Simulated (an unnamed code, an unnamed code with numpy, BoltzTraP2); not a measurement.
# ThSeO: gap against pressure, fitted and tested on a withheld row

System: ThSeO, 2 Th, 2 Se and 2 O in the cell, space group P4/nmm. Cell as run: a = 4.038, b = 4.038, c = 7.030 Å, angles 90.0, 90.0, 90.0°, 6 atoms. From the study “ThSeO: band edges against volume”.

Method: DFT LDA, scalar-relativistic, plane waves, PAW (unnamed code). Settings shared by all rows: cutoff 420 eV, 8×8×4 k-mesh, Gaussian occupations. A parabola through the 4 points from -7.8 to 0.8 GPa with the conduction minimum at Γ gives a gap of 0.54 eV and a slope of -28 meV/GPa at zero pressure. Semilocal functionals usually give gaps that are too small, and light masses that are too light along with them. Spin–orbit coupling is left out, which can shift and split bands of the heavier elements.

Results; the value marked ? is withheld:

| pressure (GPa) | gap (eV) |
| --- | --- |
| -9.04 | 0.9138 |
| -7.77 | ? |
| -5.74 | 0.7263 |
| -2.66 | 0.6164 |
| 0.77 | 0.5153 |

Fit the rows given and predict the gap at pressure = -7.77 GPa.

**Law.** While the same band edges bound the gap, it moves smoothly with the deformation; a parabola in x, the pressure holds the slope and its change. In symbols, E_g = c0 + c1 x + c2 x², with gap in eV.

**Fit.** Least squares on 4 rows gives c0 = 0.533784, c1 = -0.022733 and c2 = 0.0021065.

| pressure (GPa) | computed | fit | computed − fit |
| --- | --- | --- | --- |
| -9.04 | 0.9138 | 0.91144 | 0.00236 |
| -5.74 | 0.7263 | 0.73368 | -0.00738 |
| -2.66 | 0.6164 | 0.60916 | 0.00724 |
| 0.77 | 0.5153 | 0.51753 | -0.00223 |

The slope at x = 0 is -0.0227 eV per GPa.

**Prediction.** At pressure = -7.77 GPa the law predicts 0.83759 eV. The computed value is 0.8082 eV, 0.02939 below the prediction (3.5 % of it). The row lies between fitted rows, so this is an interpolation.

So the prediction fails: the law follows the fitted rows but not this one.

Wall times in the study that this comes from, which may hold more runs than are used here (LDA, ThSeO, 6 atoms), all on 4 threads of Arm Neoverse V2, shared host:

| program | run | k-mesh | cutoff | dense mesh | runs | wall time |
| --- | --- | --- | --- | --- | --- | --- |
| unnamed code | SCF | 4×4×4 | 420 eV | – | 1 | 1.4 s |
| unnamed code | relaxation of atoms | 8×8×4 | 420 eV | – | 1 | 19 s |
| unnamed code | SCF, dense-mesh levels and bands, from a saved state | 8×8×4 | 420 eV | 10×10×6 | 5 | 7.3 to 7.9 s each |
| unnamed code | SCF and states at listed k-points, from a saved state | 8×8×4 | 420 eV | – | 5 | 6.3 to 7.2 s each |
| BoltzTraP2 | BoltzTraP2 interpolation and integration | – | – | 10×10×6 | 3 | 3.2 to 4.1 s each |
| unnamed code | cell relaxation | 8×8×4 | 420 eV | – | 4 | 19 to 41 s each |

Each time is that of one step. Some steps read the files of earlier runs, which need not all be listed here.

[Hosts, paths, dates, database ids (printed as entryN), source tags and the programs' standing remarks are cut or masked in the printed files.]
